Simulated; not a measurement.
# The hydrogen on a lattice site H_F in KAsF6 (R-3) at charge +1, part 2 of 2

One charge state (+1) of a hydrogen on a lattice site in KAsF6 (R-3), run in a cell of 64 host atoms with 1 F taken out and 1 H put in.

Plane-wave PAW DFT, PBEsol; relaxation and single points of a defect supercell at fixed charge in a uniform background.

So far. Step 2 (Relaxation, PBEsol): Among the atoms that came to bonding distance: F16–H14 1.38 Å (from 2.93); F43–H14 1.01 Å (from 2.50).

### Step 3. Levels and charges at this geometry

Level of this step: plane-wave PAW DFT, PBEsol; single point of a charged defect supercell on the structure relaxed with PBEsol.

Defect states can disperse in a cell of this size, so the energy is taken again at a 2×2×2 shifted mesh, on the relaxed structure. This run also reports how far each state near the gap is spread, and the spin density at the nuclei.

The sampling is now a 2×2×2 shifted mesh.

The input, qp1_M1.point/input.yaml:

```yaml
crystal:
  checkpoint: "../qp1_M1.relax.run"
  host: checkpoint
total_charge: 1
basis:
  ecutwfc: 420
  xc_grid: 2
hamiltonian:
  xc: pbesol
kpoints:
  mp_grid: { grid: [2, 2, 2], shift: [0.5, 0.5, 0.5] }
magnetization:
  spin_polarized: true
  initial_magnetization: 1
  spin_locking: { lock_magnetization: hard }
scf:
  occupations: { method: fermi_dirac, width: 0.01 }
  max_iter: 100
output:
  forces: true
  eigenvalues: true
  charged_corrections:
    epsilon: [1.98, 1.98, 2.03]
    static_epsilon: [8.0, 8.0, 5.61]
    defect_position: [0.388024, 0.361206, 0.537793]
  eigenstates: { localisation: true }
  populations: true
  efg: {}
checkpoint:
  read: "../qp1_M1.relax.run"
  write: "../qp1_M1.point.run"
  compress: false
  write_wavefunctions: false
  write_every: 100000
```

Launch:

```bash
dft run input.yaml --threads 4 --pin off --max-ram 7536MiB --backend cpu --events-out ev --progress --plain --runs-dir out
```

Numbers of over 12 decimals in the logs are rounded to 6 here.

The log of the run:

```text
[...]
crystal.checkpoint: the structure is that of <dir>, a `relax` run, at its step 34: its result, under pbesol at a charge of 1 e; 64 atoms read, 0 with a starting moment; crystal.structure_sha256 for this input is
[...]
Crystal: 64 atoms, lattice volume = 929.417 Å³
Basis set: ecut = 420 eV, 18215 PW (Γ), exchange–correlation on 144×144×144 points (8 copies of the dense FFT grid, shifted against one another)
Bands: 325, of which v1, the nominal top of the filled ones, is band 261 counted from 1 (260 counted from 0)
Symmetry: 1 space group operations
[...]
k-points: 4 of 8 (time reversal used)
[...]
Starting moments: Σ|m| = 1 μB on 64 of 64 sites; this step starts from the density that it was given
[...]
SCF iter   4: F=-88294.762599 eV  HF=-88294.762599 eV  |F-HF|=7.42e-10  |Δ(HF+E_count)|=   5.44e-8  Δρ=3.84e-7 (↑2.94e-7 ↓3.84e-7)  dr2=4.81e-9  dr2_m=1.76e-10  M=1.000 μB ∫|m|=1.086 μB  ethr=8.77e-12  ⟨swp⟩=3.0  Hψ=6396  notcnv=0
SCF 1 converged in 4 iterations: F = -88294.762599 eV  dr2 = 4.81e-9
[...]
SCF converged after 4 iterations
Magnetization: 1.0000 μB (261.0000 up, 260.0000 down)
Absolute magnetization: 1.0671 μB (∫|ρ↑−ρ↓|, with the PAW one-centre terms)
[...]
Per-site moments (μB) at R_I (Å): [(0.000296555, 1.078501), (1.674480462332918e-6, 0.720441), (1.7511430076321804e-5, 0.720719), [... 61 left out ...]
Free energy (F): -88294.762599 eV
[...]
Internal energy: -88294.762599 eV  (E = F + TS)
E sigma→0 (E₀):  -88294.762599 eV
Fermi energy:    2.494225 (↑ 4.011710, ↓ 1.738400) eV
[...]
--- Forces (eV/Å), atoms counted from 1 ---
  atom   1  K      0.00023903     0.00056770    -0.00127050
  atom   2  As     0.00185249    -0.00125783     0.00580592
  [... 1 atom left out ...]
  atom   4  F     -0.00109921    -0.00053156     0.00017680
  [... 4 atoms left out ...]
  atom   9  K      0.00022264    -0.00044236     0.00074756
  [... 1 atom left out ...]
  atom  11  F     -0.00107074    -0.00018740    -0.00169689
  [... 2 atoms left out ...]
  atom  14  H     -0.00199360    -0.00045134    -0.00089253
  [... 1 atom left out ...]
  atom  16  F      0.00313121    -0.00009464    -0.00210281
  [... 6 atoms left out ...]
  atom  23  F     -0.00197960     0.00050715    -0.00002430
  [... 8 atoms left out ...]
  atom  32  F     -0.00064863     0.00073881    -0.00134852
  [... 4 atoms left out ...]
  atom  37  F      0.00066216     0.00015755    -0.00114207
  [... 5 atoms left out ...]
  atom  43  F     -0.00129026     0.00305979     0.00157570
  [... 14 atoms left out ...]
  atom  58  As     0.00410147    -0.00365952     0.00242190
  [... 6 atoms left out ...]
  max |Σ_I F_I| component: 3.65e-5 eV/Å
--- PAW observables at the nuclei: V_zz in 10²¹ V/m², potentials from the cell's mean, atoms counted from 1 ---
  [... 6 lines on atoms farther from the defect left out ...]
  atom   4  F  V_zz =   +19.483903   η = 0.0972   by run symmetry: allowed
            electrostatic potential = -733.891334 V   contact ρ = 3111.056606 e/Å³   contact ρ_s (e/Å³): all electrons +0.000894, valence +0.001032
  [... 8 lines on atoms farther from the defect left out ...]
  atom   9  K  V_zz =    +0.471019   η = 0.6534   by run symmetry: allowed
[...]
atom  11  F  V_zz =   +18.746269   η = 0.0191   by run symmetry: allowed
[...]
atom  14  H  V_zz =    +2.067291   η = 0.1039   by run symmetry: allowed
[...]
atom  16  F  V_zz =   +15.333354   η = 0.4446   by run symmetry: allowed
[...]
atom  23  F  V_zz =   +18.686836   η = 0.1211   by run symmetry: allowed
[...]
atom  32  F  V_zz =   +17.535870   η = 0.1066   by run symmetry: allowed
[...]
atom  37  F  V_zz =   +17.555420   η = 0.1445   by run symmetry: allowed
[...]
atom  43  F  V_zz =   +16.045963   η = 0.7254   by run symmetry: allowed
[...]
atom  58  As V_zz =    -7.994735   η = 0.9836   by run symmetry: allowed
[...]
F Makov-Payne    = n/a  (the rows are of the electrons' constant alone; dft place-levels tells what screens the charge)
[...]
--- Band table (eV; the first three rows and the last of 8) ---
[...]
[... further k-points left out ...]
--- Löwdin populations: 64 sites ---
  site symbol       q [e]    m [muB]
     0      K      8.1725     0.0037
     1     As     12.7689     0.0000
  [... 1 atom left out ...]
     3      F      7.4559     0.0001
  [... 4 atoms left out ...]
     8      K      8.1665     0.0011
  [... 1 atom left out ...]
    10      F      7.4670     0.0030
  [... 2 atoms left out ...]
    13      H      0.5518     0.0004
  [... 1 atom left out ...]
    15      F      7.4287     0.0006
  [... 6 atoms left out ...]
    22      F      7.4007     0.0710
  [... 8 atoms left out ...]
    31      F      7.4132     0.1785
  [... 4 atoms left out ...]
    36      F      7.4140     0.1789
  [... 5 atoms left out ...]
    42      F      7.3954     0.0602
  [... 14 atoms left out ...]
    57     As     13.1903     0.4493
  [... 6 atoms left out ...]
  spilling = 0.004887 (of n_electrons = 521.000000)
```

It took 2.4 min on 4 threads of Arm Neoverse V2, shared host; peak memory 5.7 GiB; 9.6 min of CPU time.

Under PBEsol at a 2×2×2 shifted mesh the largest force component on this structure is 0.01 eV/Å.

From eigenstates.tsv, first k-point; energies on the run's zero. The participation number counts the atoms that a state is spread over, of 64; bands count from 0.

| spin | band | energy (eV) | occupation | participation | largest share on | share |
| --- | --- | --- | --- | --- | --- | --- |
| down | 254 | 0.359 | 1.00 | 19.5 | F20 | 0.10 |
| down | 255 | 0.364 | 1.00 | 19.3 | F27 | 0.08 |
| down | 256 | 0.377 | 1.00 | 21.1 | F31 | 0.07 |
| down | 257 | 0.410 | 1.00 | 15.4 | F8 | 0.11 |
| down | 258 | 0.459 | 1.00 | 12.7 | F27 | 0.13 |
| down | 259 | 0.516 | 1.00 | 14.9 | F6 | 0.11 |
| down | 260 | 2.963 | 0.00 | 4.5 | As58 | 0.36 |
| down | 261 | 6.052 | 0.00 | 8.4 | As42 | 0.26 |
| down | 262 | 6.306 | 0.00 | 24.4 | As2 | 0.12 |
| down | 263 | 6.519 | 0.00 | 18.4 | As2 | 0.14 |
| down | 264 | 6.572 | 0.00 | 26.8 | As26 | 0.09 |
| up | 255 | 0.363 | 1.00 | 20.9 | F27 | 0.07 |
| up | 256 | 0.377 | 1.00 | 20.9 | F31 | 0.07 |
| up | 257 | 0.409 | 1.00 | 15.5 | F8 | 0.11 |
| up | 258 | 0.458 | 1.00 | 12.5 | F27 | 0.13 |
| up | 259 | 0.515 | 1.00 | 14.9 | F6 | 0.11 |
| up | 260 | 2.026 | 1.00 | 4.6 | As58 | 0.36 |
| up | 261 | 6.049 | 0.00 | 8.5 | As42 | 0.26 |
| up | 262 | 6.304 | 0.00 | 25.0 | As2 | 0.12 |
| up | 263 | 6.516 | 0.00 | 18.3 | As2 | 0.14 |
| up | 264 | 6.567 | 0.00 | 28.1 | As26 | 0.08 |
| up | 265 | 6.639 | 0.00 | 22.9 | As34 | 0.11 |

Under PBEsol at the first k-point of a 2×2×2 shifted mesh, the highest filled state is spin up, spread over 5 of 64 atoms, and the lowest empty one, 0.94 eV above it, is spin down, spread over 5 of 64 atoms.

Valence electrons by atom (Löwdin), nearest atoms first, with the excess over far atoms of the same element, which can also hold differences between inequivalent host sites (the log counts sites from 0):

| atom | distance from the centre (Å) | electrons | excess |
| --- | --- | --- | --- |
| H14 | 1.76 | 0.552 | - |
| As58 | 1.83 | 13.190 | 0.422 |
| F43 | 2.04 | 7.395 | -0.058 |
| F37 | 2.07 | 7.414 | -0.040 |
| F16 | 2.28 | 7.429 | -0.025 |
| F11 | 2.70 | 7.467 | 0.013 |
| F32 | 2.78 | 7.413 | -0.040 |
| F23 | 3.06 | 7.401 | -0.053 |

The largest moments in the atoms' spheres: F32 0.17, F37 0.17, As58 0.12, F23 0.07, F43 0.04, F52 0.03 μB.

Isotropic hyperfine couplings from the contact spin densities (Fermi contact term with core polarisation, no dipolar part), the largest:

| atom | isotope | distance from the centre (Å) | contact spin density (e/Å³) | A (MHz) |
| --- | --- | --- | --- | --- |
| As58 | 75As | 1.83 | 42.2 | 4800.0 |
| F32 | 19F | 2.78 | 0.639 | 398.4 |
| F37 | 19F | 2.07 | 0.612 | 381.5 |
| F43 | 19F | 2.04 | 0.441 | 274.9 |
| F23 | 19F | 3.06 | 0.314 | 195.6 |
| F52 | 19F | 3.34 | 0.109 | 68.1 |
| F11 | 19F | 2.70 | 0.0408 | 25.4 |
| F61 | 19F | 5.57 | 0.0170 | 10.6 |
| F16 | 19F | 2.28 | 0.00631 | 3.9 |
| H14 | 1H | 1.76 | -0.00519 | -3.4 |

### Step 4. One more run at this charge

A result that moves with a numerical setting isn't converged in it, so settings are changed against the first run's last step.

The input, qp1_M1.try0/input.yaml:

```yaml
crystal:
  lattice:
    - [7.45954646, 4.30677116, 4.82164647]
    - [-7.45954646, 4.30677116, 4.82164647]
    - [0.0, -8.61354232, 4.82164647]
  atoms:
    - { symbol: K, position: [0.22471886, 0.23586768, 0.22350543] }
    - { symbol: As, position: [-0.00923726, -0.01054027, -0.00605207] }
[... 1 atom line left out ...]
    - { symbol: F, position: [0.11505953, 0.13248051, 0.46946797] }
[... 4 atom lines left out ...]
    - { symbol: K, position: [0.23604204, 0.23969674, 0.76702789] }
[... 1 atom line left out ...]
    - { symbol: F, position: [0.1614772, 0.4639353, 0.60168029] }
[... 2 atom lines left out ...]
    - { symbol: H, position: [0.53760632, 0.29744173, 0.60219445] }
[... 1 atom line left out ...]
    - { symbol: F, position: [0.46233904, 0.16890111, 0.60381907] }
[... 6 atom lines left out ...]
    - { symbol: F, position: [0.36694502, 0.62025606, 0.4029666] }
[... 8 atom lines left out ...]
    - { symbol: F, position: [0.47725095, 0.63683746, 0.66142639] }
[... 4 atom lines left out ...]
    - { symbol: F, position: [0.45745985, 0.3885693, 0.35424413] }
[... 5 atom lines left out ...]
    - { symbol: F, position: [0.59601789, 0.39199613, 0.6104015] }
[... 1 atom line left out ...]
    - { symbol: F, position: [0.53071496, 0.38118964, 0.86694174] }
[... 12 atom lines left out ...]
    - { symbol: As, position: [0.46840655, 0.52629525, 0.49762848] }
[... 5 atom lines left out ...]
    - { symbol: F, position: [0.97568551, 0.60327722, 0.64248557] }
  host:
    repeats: [2, 2, 2]
    atoms:
      - { symbol: K, position: [0.5, 0.5, 0.5] }
      - { symbol: As, position: [0.0, 0.0, 0.0] }
      # ... 6 more atoms of the perfect host
total_charge: 1
basis:
  ecutwfc: "350 eV"
  xc_grid: 2
hamiltonian:
  xc: pbesol
kpoints:
  mp_grid: { grid: [1, 1, 1], shift: [0.25, 0.25, 0.25] }
magnetization:
  spin_polarized: true
  initial_magnetization: 1
  spin_locking: { lock_magnetization: hard }
scf:
  occupations: { method: gaussian, width: 0.2 }
  max_iter: 100
output:
  forces: true
  eigenvalues: true
  charged_corrections:
    epsilon: [1.98, 1.98, 2.03]
    static_epsilon: [8.0, 8.0, 5.61]
    defect_position: [0.388024, 0.361206, 0.537793]
```

The log of the run:

```text
[...]
Warning: basis.ecutwfc = 350 eV is below the records' recommended 420 eV, and the density's cutoff is lower with it unless basis.ecutrho_ratio is high enough to keep the records' density cutoff: compare with a run at a higher cutoff
[...]
Crystal: 64 atoms, lattice volume = 929.417 Å³
Basis set: ecut = 350 eV, 13851 PW (Γ), exchange–correlation on 128×128×128 points (8 copies of the dense FFT grid, shifted against one another)
Bands: 325, of which v1, the nominal top of the filled ones, is band 261 counted from 1 (260 counted from 0)
Symmetry: 1 space group operations
[...]
k-points: 1
[...]
Starting moments: Σ|m| = 1 μB on 64 of 64 sites
[...]
SCF iter   1: F=—  HF=-88321.043497 eV  |F-HF|=—  |Δ(HF+E_count)|=         —  Δρ=4.93e-2 (↑4.77e-2 ↓4.93e-2)  dr2=6.53e1  dr2_m=3.35e-1  M=1.000 μB ∫|m|=1.111 μB  β_m=0.30  ethr=3.10e-3  ⟨swp⟩=8.0  Hψ=2938  notcnv=0
[...]
SCF iter  13: F=-88289.411203 eV  HF=-88289.411203 eV  |F-HF|=2.96e-8  |Δ(HF+E_count)|=   2.07e-7  Δρ=1.84e-6 (↑1.77e-6 ↓1.84e-6)  dr2=9.44e-8  dr2_m=2.13e-10  M=1.000 μB ∫|m|=1.110 μB  ethr=1.92e-11  ⟨swp⟩=13.0  Hψ=3575  notcnv=0
SCF 1 converged in 13 iterations: F = -88289.411203 eV  dr2 = 9.44e-8
[...]
SCF converged after 13 iterations
Stability checked in part: among states of this total moment the steps that led to this state did not find it unstable. No probe was made; neither looks for a lower state of another moment (fixed_total_moment; see scf.lower_state_search)
Magnetization: 1.0000 μB (261.0000 up, 260.0000 down)
Absolute magnetization: 1.0910 μB (∫|ρ↑−ρ↓|, with the PAW one-centre terms)
[...]
Per-site moments (μB) at R_I (Å): [(0.000297265, 1.078501), (2.229884568940449e-6, 0.720441), (1.8592832018563252e-5, 0.720719), [... 61 left out ...]
Free energy (F): -88289.411203 eV
[...]
Internal energy: -88289.411203 eV  (E = F + TS)
E sigma→0 (E₀):  -88289.411203 eV
Fermi energy:    2.478970 (↑ 4.021553, ↓ 1.725088) eV
[...]
--- Forces (eV/Å), atoms counted from 1 ---
  atom   1  K      0.00088593    -0.00034045     0.00083203
  atom   2  As     0.00227002     0.00230265     0.00963201
  [... 1 atom left out ...]
  atom   4  F      0.00120560    -0.01352040    -0.01083406
  [... 4 atoms left out ...]
  atom   9  K      0.00090469     0.00250317     0.00037756
  [... 1 atom left out ...]
  atom  11  F     -0.01975557    -0.00116036    -0.01620061
  [... 2 atoms left out ...]
  atom  14  H      0.00592935    -0.01392192    -0.01825115
  [... 1 atom left out ...]
  atom  16  F      0.03667366     0.02542454    -0.01640294
  [... 6 atoms left out ...]
  atom  23  F     -0.00547469     0.01055578     0.00269443
  [... 8 atoms left out ...]
  atom  32  F      0.00001205     0.02404514    -0.01194595
  [... 4 atoms left out ...]
  atom  37  F     -0.01180146     0.00767487     0.01199457
  [... 5 atoms left out ...]
  atom  43  F      0.00721489     0.00243792     0.00538280
  [... 14 atoms left out ...]
  atom  58  As     0.01826493    -0.04304151    -0.01074503
  [... 6 atoms left out ...]
  max |Σ_I F_I| component: 3.02e-5 eV/Å
[...]
--- Band table (eV) ---
[...]
```

The job ended after 37 s (4 threads; peak memory 2.5 GiB; 2.4 min of CPU time).

The run converged with other settings, drawn as a test and not checked for convergence; the results below rest on the first set.

What was changed: basis.ecutwfc = "350 eV" (was 420), scf.occupations.method = "gaussian" (was "fixed") and scf.occupations.width = 0.2.

Its energy stands 5.348 eV above that of the sound run.

From the caveats of place-levels on the PBEsol run of this state at a 2×2×2 shifted mesh, each cut to its opening words:

- charge +1 (1 μB): its alignment with the host at atomic sites is doubtful: the mean over the far sites moves by +0.0935 eV from their farther parts to their nearer, more than [...]
- charge +1 (1 μB): flagged: stability check not made

### Step 5. What came out

```yaml
charge: +1
total_moment: 1.00 μB, locked in the input
energy_gained_in_the_first_finished_relaxation_of_this_state_as_set_up: 3.65 eV, from the randomly displaced start
largest_displacement_from_the_ideal_sites: 1.76 Å
neighbours_of_h14: F 1.01, F 1.38, F 2.40, F 2.64, As 2.75, As 2.76, F 2.78 Å
correction_by_place_levels_image_charge_and_alignment_pbesol: 0.19 eV
move_of_h14_off_its_site: 1.76 Å
highest_filled_state_at_the_first_k_point: spin up, spread over 5 of 64 atoms
lowest_empty_state_at_the_first_k_point: 0.94 eV above it, spin down, spread over 5 of 64 atoms
largest_moment_in_an_atom_s_sphere: 0.17 μB on F32; 1 other comes within a tenth of that
largest_contact_hyperfine_coupling: 4800 MHz (75As, As58)
```

**Reading.** At charge +1 the cell relaxes by 3.65 eV from its start (a figure that depends in part on that start) in its first finished relaxation; after the last one (PBEsol) atoms stand up to 1.76 Å from the ideal sites; at the first k-point the highest filled state is spread over 5 of 64 atoms and the lowest empty one lies 0.94 eV above it. place-levels (PBEsol) holds charge +1 at 1 μB, and puts (+1/0) at 2.33 eV above the valence top, with a gap of 5.31 eV. The energy fell by 3.647 eV from the randomly displaced start; against the sites as typed, H14 ends farthest off, by 1.76 Å, once the mean shift is taken out. H14 ends 1.76 Å from where it was put, so the defect's name tells the start alone. Atoms in the farther half of the cell moved by 0.11 Å (median): the host may distort by itself, the coarse k-points may move its atoms, or the cell is too small for the defect's strain, so these moves and energies may not be those of an isolated defect. Against a neutral run at the same places, place-levels reads the difference in charge as narrow (0.99 Å where it is widest against the cell, wide from 1.67 Å); the carrier so read can be that of either run. What this leaves open: PBEsol makes the gap too small and tends to spread out bound carriers.

[Logs are printed without paths, hosts, clocks, repeated set-up lines and the standing remarks that a program may print on its own settings, such as how far it seeks lower states.]

[Hosts, paths, dates, database ids (printed as entryN), source tags and the programs' standing remarks are cut or masked in the printed files.]

[A defect's name tells the site on which it was built; relaxed atoms can leave that site.]

[For some hosts the program warned that the k-mesh of the response run may be too coarse for force constants and the static dielectric constant; such warnings are not shown here.]
